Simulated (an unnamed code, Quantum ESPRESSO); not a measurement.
# KCaF3 (Pm-3m): zone-centre phonons, part 2 of 3

Which modes does KCaF3 (Pm-3m) have at the zone centre?

Quantum ESPRESSO 7.5; DFT LDA, scalar-relativistic, plane waves, PseudoDojo norm-conserving pseudopotentials.

So far. Step 2 (A probe with smearing): A gap of 5.8 eV opens on this mesh, so the crystal is taken as an insulator; the start stands at -5.4 GPa. Step 4 (Ground state): The cell stands at -0.01 GPa, close enough for phonons. The relaxed cell has a = 4.317 Å (conventional setting).

## 5. Linear response at Γ

At q = 0 one unit cell holds all displacements; symmetry groups them into irreducible representations that are solved one by one. The response to a field gives ε∞ and the Born charges, which polar modes need.

Contents of ph.in:

```
phonons
&INPUTPH
  prefix = 'x'
  outdir = './tmp'
  fildyn = 'g.dyn'
  tr2_ph = 1.0d-18
  epsil  = .true.
/
0.000000000000 0.000000000000 0.000000000000
```

The run is started by

```bash
$ OMP_NUM_THREADS=1 mpirun -n 4 ph.x -nk 4 -in ph.in > ph.out
```

What it wrote:

```text
[banners, grids, parts of the stress and lines that vanish by symmetry left out]
[banner, memory and clock lines left out]
Program PHONON v.7.5

     ./tmp/x.save/

     IMPORTANT: XC functional enforced from input :
     Exchange-correlation= PW
                           (   1   4   0   0   0   0   0)
     Any further DFT definition will be discarded
     Please, verify this is what you really want

     G-vector sticks info

     Reading collected, re-writing distributed wavefunctions in ./tmp/

     Number and degeneracy of irreps per q-point
       N         xq(1)         xq(2)         xq(3)   N irreps
       1   0.000000000   0.000000000   0.000000000       5
        3   3   3   3   3

     Calculation of q =    0.0000000   0.0000000   0.0000000

     phonons

     bravais-lattice index     =            1
     lattice parameter (alat)  =       8.1578  a.u.
     unit-cell volume          =     542.9016 (a.u.)^3
     number of atoms/cell      =            5
     number of atomic types    =            3
     kinetic-energy cut-off    =      84.0000  Ry
     charge density cut-off    =     336.0000  Ry
     convergence threshold     =      1.0E-18
     beta                      =       0.7000
     number of iterations used =            4
     Exchange-correlation= PW
                           (   1   4   0   0   0   0   0)

     celldm(1)=    8.15781  celldm(2)=    0.00000  celldm(3)=    0.00000
     celldm(4)=    0.00000  celldm(5)=    0.00000  celldm(6)=    0.00000

     crystal axes: (cart. coord. in units of alat)
               a(1) = (  1.0000  0.0000  0.0000 )
               a(2) = (  0.0000  1.0000  0.0000 )
               a(3) = (  0.0000  0.0000  1.0000 )

     reciprocal axes: (cart. coord. in units 2 pi/alat)
               b(1) = (  1.0000  0.0000  0.0000 )
               b(2) = (  0.0000  1.0000  0.0000 )
               b(3) = (  0.0000  0.0000  1.0000 )

     Atoms inside the unit cell:

     Cartesian axes

     site n.  atom      mass           positions (alat units)
        1  K      39.0983   tau(    1) = (    0.50000    0.50000    0.50000  )
        2  Ca     40.0780   tau(    2) = (    0.00000    0.00000    0.00000  )
        3  F      18.9984   tau(    3) = (    0.00000    0.50000    0.00000  )
        4  F      18.9984   tau(    4) = (    0.00000    0.00000    0.50000  )
        5  F      18.9984   tau(    5) = (    0.50000    0.00000    0.00000  )

     Computing dynamical matrix for
                    q = (   0.0000000   0.0000000   0.0000000 )

     49 Sym.Ops. (with q -> -q+G )

     G cutoff =  566.4049  (  56619 G-vectors)     FFT grid: ( 48, 48, 48)
     number of k points=    10
                       cart. coord. in units 2pi/alat
        k(    1) = (   0.0000000   0.0000000   0.0000000), wk =   0.0312500
        k(    2) = (   0.0000000   0.0000000   0.2500000), wk =   0.1875000
        k(    3) = (   0.0000000   0.0000000  -0.5000000), wk =   0.0937500
        [... further k-points left out ...]

     PseudoPot. # 1 for K  read from file:
     ./pseudo/K.upf
     Pseudo is Norm-conserving + core correction, Zval =  9.0

     PseudoPot. # 2 for Ca read from file:
     ./pseudo/Ca.upf
     Pseudo is Norm-conserving + core correction, Zval = 10.0

     PseudoPot. # 3 for F  read from file:
     ./pseudo/F.upf
     Pseudo is Norm-conserving + core correction, Zval =  7.0

     Mode symmetry, O_h (m-3m)  point group:

     Electric field:
     Dielectric constant
     Born effective charges as d Force / d E

     Atomic displacements:
     There are    5 irreducible representations

     Representation     1      3 modes -  To be done

     Representation     2      3 modes -  To be done

     Representation     3      3 modes -  To be done

     Representation     4      3 modes -  To be done

     Representation     5      3 modes -  To be done

     Alpha used in Ewald sum =   2.8000

     Electric Fields Calculation

      iter #   1   av.it.:   6.7
      thresh= 1.000E-02 alpha_mix =  0.700 |ddv_scf|^2 =  2.118E-08

      [... iterations left out ...]
      iter #   9   av.it.:  12.6
      thresh= 1.301E-10 alpha_mix =  0.700 |ddv_scf|^2 =  2.152E-20

     End of electric fields calculation

          Dielectric constant in cartesian axis

          (       2.135976530       0.000000000       0.000000000 )
          (       0.000000000       2.135976530       0.000000000 )
          (       0.000000000       0.000000000       2.135976530 )

          Effective charges (d Force / dE) in cartesian axis without acoustic sum rule applied (asr)

           atom    1  K     Mean Z*:        1.18619
      Ex  (        1.18619        0.00000        0.00000 )
      Ey  (        0.00000        1.18619        0.00000 )
      Ez  (        0.00000        0.00000        1.18619 )
           atom    2  Ca    Mean Z*:        2.34516
      Ex  (        2.34516        0.00000        0.00000 )
      Ey  (        0.00000        2.34516        0.00000 )
      Ez  (        0.00000        0.00000        2.34516 )
           atom    3  F     Mean Z*:       -1.17812
      Ex  (       -0.91103        0.00000        0.00000 )
      Ey  (        0.00000       -1.71229        0.00000 )
      Ez  (        0.00000        0.00000       -0.91103 )
           atom    4  F     Mean Z*:       -1.17812
      Ex  (       -0.91103        0.00000        0.00000 )
      Ey  (        0.00000       -0.91103        0.00000 )
      Ez  (        0.00000        0.00000       -1.71229 )
           atom    5  F     Mean Z*:       -1.17812
      Ex  (       -1.71229        0.00000        0.00000 )
      Ey  (        0.00000       -0.91103        0.00000 )
      Ez  (        0.00000        0.00000       -0.91103 )

          Effective charges Sum: Mean:       -0.00301
             -0.00301        0.00000        0.00000
              0.00000       -0.00301        0.00000
              0.00000        0.00000       -0.00301

          Effective charges (d Force / dE) in cartesian axis with asr applied:
           atom    1  K     Mean Z*:        1.18679
      E*x (        1.18679        0.00000        0.00000 )
      E*y (        0.00000        1.18679        0.00000 )
      E*z (        0.00000        0.00000        1.18679 )
           atom    2  Ca    Mean Z*:        2.34576
      E*x (        2.34576        0.00000        0.00000 )
      E*y (        0.00000        2.34576        0.00000 )
      E*z (        0.00000        0.00000        2.34576 )
           atom    3  F     Mean Z*:       -1.17752
      E*x (       -0.91043        0.00000        0.00000 )
      E*y (        0.00000       -1.71169        0.00000 )
      E*z (        0.00000        0.00000       -0.91043 )
           atom    4  F     Mean Z*:       -1.17752
      E*x (       -0.91043        0.00000        0.00000 )
      E*y (        0.00000       -0.91043        0.00000 )
      E*z (        0.00000        0.00000       -1.71169 )
           atom    5  F     Mean Z*:       -1.17752
      E*x (       -1.71169        0.00000        0.00000 )
      E*y (        0.00000       -0.91043        0.00000 )
      E*z (        0.00000        0.00000       -0.91043 )

     Representation #   1 modes #   1   2   3

     Self-consistent Calculation

      iter #   1   av.it.:   6.8
      thresh= 1.000E-02 alpha_mix =  0.700 |ddv_scf|^2 =  2.482E-07

      [... iterations left out ...]
      iter #   9   av.it.:  12.9
      thresh= 1.466E-10 alpha_mix =  0.700 |ddv_scf|^2 =  9.155E-20

     End of self-consistent calculation

     Convergence has been achieved

     Representation #   2 modes #   4   5   6

     Self-consistent Calculation

      iter #   1   av.it.:   6.6
      thresh= 1.000E-02 alpha_mix =  0.700 |ddv_scf|^2 =  6.445E-07

      [... iterations left out ...]
      iter #   8   av.it.:  13.1
      thresh= 5.929E-10 alpha_mix =  0.700 |ddv_scf|^2 =  7.561E-19

     End of self-consistent calculation

     Convergence has been achieved

     Representation #   3 modes #   7   8   9

     Self-consistent Calculation

      iter #   1   av.it.:   5.5
      thresh= 1.000E-02 alpha_mix =  0.700 |ddv_scf|^2 =  3.960E-07

      [... iterations left out ...]
      iter #   8   av.it.:  13.1
      thresh= 4.691E-10 alpha_mix =  0.700 |ddv_scf|^2 =  5.474E-19

     End of self-consistent calculation

     Convergence has been achieved

     Representation #   4 modes #  10  11  12

     Self-consistent Calculation

      iter #   1   av.it.:   7.1
      thresh= 1.000E-02 alpha_mix =  0.700 |ddv_scf|^2 =  7.778E-07

      [... iterations left out ...]
      iter #   8   av.it.:  13.2
      thresh= 1.806E-09 alpha_mix =  0.700 |ddv_scf|^2 =  3.672E-19

     End of self-consistent calculation

     Convergence has been achieved

     Representation #   5 modes #  13  14  15

     Self-consistent Calculation

      iter #   1   av.it.:   6.5
      thresh= 1.000E-02 alpha_mix =  0.700 |ddv_scf|^2 =  2.517E-07

      [... iterations left out ...]
      iter #   7   av.it.:  12.9
      thresh= 1.542E-10 alpha_mix =  0.700 |ddv_scf|^2 =  3.477E-20

     End of self-consistent calculation

     Convergence has been achieved

     Number of q in the star =    1
     List of q in the star:
          1   0.000000000   0.000000000   0.000000000

          Dielectric constant in cartesian axis

          (       2.135976530       0.000000000       0.000000000 )
          (       0.000000000       2.135976530       0.000000000 )
          (       0.000000000       0.000000000       2.135976530 )

          Effective charges (d Force / dE) in cartesian axis without acoustic sum rule applied (asr)

           atom    1  K     Mean Z*:        1.18619
      Ex  (        1.18619        0.00000        0.00000 )
      Ey  (        0.00000        1.18619        0.00000 )
      Ez  (        0.00000        0.00000        1.18619 )
           atom    2  Ca    Mean Z*:        2.34516
      Ex  (        2.34516        0.00000        0.00000 )
      Ey  (        0.00000        2.34516        0.00000 )
      Ez  (        0.00000        0.00000        2.34516 )
           atom    3  F     Mean Z*:       -1.17812
      Ex  (       -0.91103        0.00000        0.00000 )
      Ey  (        0.00000       -1.71229        0.00000 )
      Ez  (        0.00000        0.00000       -0.91103 )
           atom    4  F     Mean Z*:       -1.17812
      Ex  (       -0.91103        0.00000        0.00000 )
      Ey  (        0.00000       -0.91103        0.00000 )
      Ez  (        0.00000        0.00000       -1.71229 )
           atom    5  F     Mean Z*:       -1.17812
      Ex  (       -1.71229        0.00000        0.00000 )
      Ey  (        0.00000       -0.91103        0.00000 )
      Ez  (        0.00000        0.00000       -0.91103 )

          Effective charges Sum: Mean:       -0.00301
             -0.00301        0.00000        0.00000
              0.00000       -0.00301        0.00000
              0.00000        0.00000       -0.00301

          Effective charges (d Force / dE) in cartesian axis with asr applied:
           atom    1  K     Mean Z*:        1.18679
      E*x (        1.18679        0.00000        0.00000 )
      E*y (        0.00000        1.18679        0.00000 )
      E*z (        0.00000        0.00000        1.18679 )
           atom    2  Ca    Mean Z*:        2.34576
      E*x (        2.34576        0.00000        0.00000 )
      E*y (        0.00000        2.34576        0.00000 )
      E*z (        0.00000        0.00000        2.34576 )
           atom    3  F     Mean Z*:       -1.17752
      E*x (       -0.91043        0.00000        0.00000 )
      E*y (        0.00000       -1.71169        0.00000 )
      E*z (        0.00000        0.00000       -0.91043 )
           atom    4  F     Mean Z*:       -1.17752
      E*x (       -0.91043        0.00000        0.00000 )
      E*y (        0.00000       -0.91043        0.00000 )
      E*z (        0.00000        0.00000       -1.71169 )
           atom    5  F     Mean Z*:       -1.17752
      E*x (       -1.71169        0.00000        0.00000 )
      E*y (        0.00000       -0.91043        0.00000 )
      E*z (        0.00000        0.00000       -0.91043 )

     Diagonalizing the dynamical matrix

     q = (    0.000000000   0.000000000   0.000000000 )

 **************************************************************************
     freq (    1) =      -1.964585 [THz] =     -65.531496 [cm-1]
     freq (    2) =      -1.964585 [THz] =     -65.531496 [cm-1]
     freq (    3) =      -1.964585 [THz] =     -65.531496 [cm-1]
     freq (    4) =      -0.399882 [THz] =     -13.338613 [cm-1]
     freq (    5) =      -0.399882 [THz] =     -13.338613 [cm-1]
     freq (    6) =      -0.399882 [THz] =     -13.338613 [cm-1]
     freq (    7) =      -0.085184 [THz] =      -2.841449 [cm-1]
     freq (    8) =      -0.085184 [THz] =      -2.841449 [cm-1]
     freq (    9) =      -0.085184 [THz] =      -2.841449 [cm-1]
     freq (   10) =       5.219411 [THz] =     174.100812 [cm-1]
     freq (   11) =       5.219411 [THz] =     174.100812 [cm-1]
     freq (   12) =       5.219411 [THz] =     174.100812 [cm-1]
     freq (   13) =      14.167442 [THz] =     472.575005 [cm-1]
     freq (   14) =      14.167442 [THz] =     472.575005 [cm-1]
     freq (   15) =      14.167442 [THz] =     472.575005 [cm-1]
 **************************************************************************

     Mode symmetry, O_h (m-3m)  point group:

     freq (   1-   3) =        -65.5  [cm-1]   --> T_1u G_15  G_4- I
     freq (   4-   6) =        -13.3  [cm-1]   --> T_2u G_25  G_5-
     freq (   7-   9) =         -2.8  [cm-1]   --> T_1u G_15  G_4- I
     freq (  10-  12) =        174.1  [cm-1]   --> T_1u G_15  G_4- I
     freq (  13-  15) =        472.6  [cm-1]   --> T_1u G_15  G_4- I
```

Read from the output:

- miss of the charge sum rule: 0.003000 e
- largest acoustic frequency at the zone centre before the sum rule: -2.84 cm⁻¹
- highest optical zone-centre mode (no LO-TO term): 472.6 cm⁻¹
- lowest optical zone-centre mode: -65.53 cm⁻¹
- mean high-frequency dielectric constant: 2.136
- largest Born charge in size (third of the trace): 2.345 e

Born charge (rows field, columns displacement), before the sum rule (e), principal values of the symmetric part by kind of site:

| atom | atoms with these values | low | middle | high | mean |
| --- | --- | --- | --- | --- | --- |
| K1 | 1 | 1.19 | 1.19 | 1.19 | 1.19 |
| Ca2 | 1 | 2.35 | 2.35 | 2.35 | 2.35 |
| F3 | 3 | -1.71 | -0.91 | -0.91 | -1.18 |

In full for Ca2:

```
2.35 0.00 0.00
0.00 2.35 0.00
0.00 0.00 2.35
```

High-frequency dielectric tensor:

```
2.14 0.00 0.00
0.00 2.14 0.00
0.00 0.00 2.14
```

The acoustic modes at Γ come out as far as 2.8 cm⁻¹ from zero, where they should vanish, a small numerical error; the Born charges miss their sum rule by 0.0030 e, which is good. The lowest optical mode is imaginary, 66i cm⁻¹, an instability at this level and on this k mesh.

## 6. Modes with the sum rule

A rigid shift of the crystal must cost nothing, but grids and finite bases break this; the acoustic sum rule is imposed before the matrix is diagonalised again. With Born charges the intensities follow; a static dielectric tensor has no meaning with imaginary modes.

Contents of dynmat.in:

```
&INPUT
  fildyn = 'g.dyn'
  asr    = 'simple'
  fileig = 'dynmat.eig'
  lperm  = .true.
/
```

The run is started by

```bash
$ dynmat.x -in dynmat.in > dynmat.out
```

What it wrote:

```text
[banner, memory and clock lines left out]
Program DYNMAT v.7.5

     Reading Dynamical Matrix from file g.dyn
     ...Force constants read
     ...epsilon and Z* read
     A direction for q was not specified:TO-LO splitting will be absent

     Polarizability (A^3 units)
     multiply by 0.725343 for Clausius-Mossotti correction
         7.272505    0.000000    0.000000
         0.000000    7.272505    0.000000
         0.000000    0.000000    7.272505

     IR activities are in (D/A)^2/amu units

# mode   [cm-1]    [THz]      IR
    1    -65.45   -1.9622    2.6863
    2    -65.45   -1.9622    2.6863
    3    -65.45   -1.9622    2.6863
    4    -13.21   -0.3959    0.0000
    5    -13.21   -0.3959    0.0000
    6    -13.21   -0.3959    0.0000
    7     -0.00   -0.0000    0.0000
    8      0.00    0.0000    0.0000
    9      0.00    0.0000    0.0000
   10    174.12    5.2200    0.8927
   11    174.12    5.2200    0.8927
   12    174.12    5.2200    0.8927
   13    472.57   14.1674    5.9908
   14    472.57   14.1674    5.9908
   15    472.57   14.1674    5.9908

Electronic dielectric permittivity tensor (relative, adimensional)
         2.135977    0.000000    0.000000
         0.000000    2.135977    0.000000
         0.000000    0.000000    2.135977

 ... with zone-center polar mode contributions
         3.627741    0.000000   -0.000000
         0.000000    3.627741   -0.000000
        -0.000000   -0.000000    3.627741

[end of the log left out, with the tail of the file of modes that dynmat.x writes under the same name]
```

Numbers from this step:

```yaml
lowest_optical_zone_centre_mode: -65.45 cm⁻¹
```

Unit eigenvectors of the mass-weighted matrix after the sum rule; no LO-TO term. The modes at Γ (shares of kinetic energy by element, %) (negative means imaginary):

| mode | frequency (cm⁻¹) | K % | Ca % | F % |
| --- | --- | --- | --- | --- |
| 1 | -65.4 | 58 | 1 | 41 |
| 2 | -65.4 | 58 | 1 | 41 |
| 3 | -65.4 | 58 | 1 | 41 |
| 4 | -13.2 | 0 | 0 | 100 |
| 5 | -13.2 | 0 | 0 | 100 |
| 6 | -13.2 | 0 | 0 | 100 |
| 7 | 0.0 | 29 | 29 | 42 |
| 8 | 0.0 | 29 | 29 | 42 |
| 9 | 0.0 | 29 | 29 | 42 |
| 10 | 174.1 | 13 | 43 | 44 |
| 11 | 174.1 | 13 | 43 | 44 |
| 12 | 174.1 | 13 | 43 | 44 |
| 13 | 472.6 | 0 | 27 | 73 |
| 14 | 472.6 | 0 | 27 | 73 |
| 15 | 472.6 | 0 | 27 | 73 |

Displacements in mode 3 (-65.4 cm⁻¹), the largest set to 1:
```
K1  -0.03  0.04  1.00
Ca2  0.00  0.00 -0.09
F3   0.03 -0.01 -0.84
F4   0.03 -0.03 -0.17
F5   0.01 -0.03 -0.84
```

Displacements in mode 14 (472.6 cm⁻¹), the largest set to 1:
```
K1   0.00  0.00  0.00
Ca2  0.00  0.00 -0.43
F3   0.00  0.00 -0.05
F4   0.00  0.00  1.00
F5   0.00  0.00 -0.05
```

Degenerate modes summed, no LO-TO term; imaginary modes left out. Infrared lines, with heights relative to the strongest:

| position (cm⁻¹) | lines merged | IR intensity, relative |
| --- | --- | --- |
| 174 | 3 | 15 |
| 473 | 3 | 100 |

The rule moves no optical mode by more than 0.2 cm⁻¹.

## 7. The LO-TO splitting (1 0 0)

A longitudinal polar mode sets up a macroscopic field that stiffens it; the term hangs on the direction from which q goes to zero.

Contents of dynmat.in:

```
&INPUT
  fildyn = 'g.dyn'
  asr    = 'simple'
  fileig = 'dynmat.eig'
  q(1)   = 1.0
  q(2)   = 0.0
  q(3)   = 0.0
/
```

The run is started by

```bash
$ dynmat.x -in dynmat.in > dynmat.out
```

What it wrote:

```text
[banner, memory and clock lines left out]
Program DYNMAT v.7.5

     Reading Dynamical Matrix from file g.dyn
     ...Force constants read
     ...epsilon and Z* read

     Polarizability (A^3 units)
     multiply by 0.725343 for Clausius-Mossotti correction
         7.272505    0.000000    0.000000
         0.000000    7.272505    0.000000
         0.000000    0.000000    7.272505

     IR activities are in (D/A)^2/amu units

# mode   [cm-1]    [THz]      IR
    1    -65.45   -1.9622    2.6863
    2    -65.45   -1.9622    2.6863
    3    -13.21   -0.3959    0.0000
    4    -13.21   -0.3959    0.0000
    5    -13.21   -0.3959    0.0000
    6     -0.00   -0.0000    0.0000
    7     -0.00   -0.0000    0.0000
    8      0.00    0.0000    0.0000
    9    112.15    3.3622    0.5227
   10    174.12    5.2200    0.8927
   11    174.12    5.2200    0.8927
   12    212.64    6.3746    1.2228
   13    472.57   14.1674    5.9908
   14    472.57   14.1674    5.9908
   15    557.09   16.7011    7.8244

[end of the log left out, with the tail of the file of modes that dynmat.x writes under the same name]
```

Read from the output:

* highest mode moved by the LO-TO term: 557.1 cm⁻¹

Zone-centre frequencies as printed; negative means imaginary. Modes:

| mode | frequency (cm⁻¹) |
| --- | --- |
| 1 | -65.45 |
| 2 | -65.45 |
| 3 | -13.21 |
| 4 | -13.21 |
| 5 | -13.21 |
| 6 | 0 |
| 7 | 0 |
| 8 | 0 |
| 9 | 112.2 |
| 10 | 174.1 |
| 11 | 174.1 |
| 12 | 212.6 |
| 13 | 472.6 |
| 14 | 472.6 |
| 15 | 557.1 |

The field moves 3 modes; the highest of them now lies at 557 cm⁻¹, where the highest that moved away lay at 473.

[end of part 2 of 3]

[Host names and launcher messages were left out of these logs when they were recorded.]

[Logs are printed without paths, hosts, clocks, repeated set-up lines and the standing remarks that a program may print on its own settings, such as how far it seeks lower states.]

[Hosts, paths, dates, database ids (printed as entryN), source tags and the programs' standing remarks are cut or masked in the printed files.]
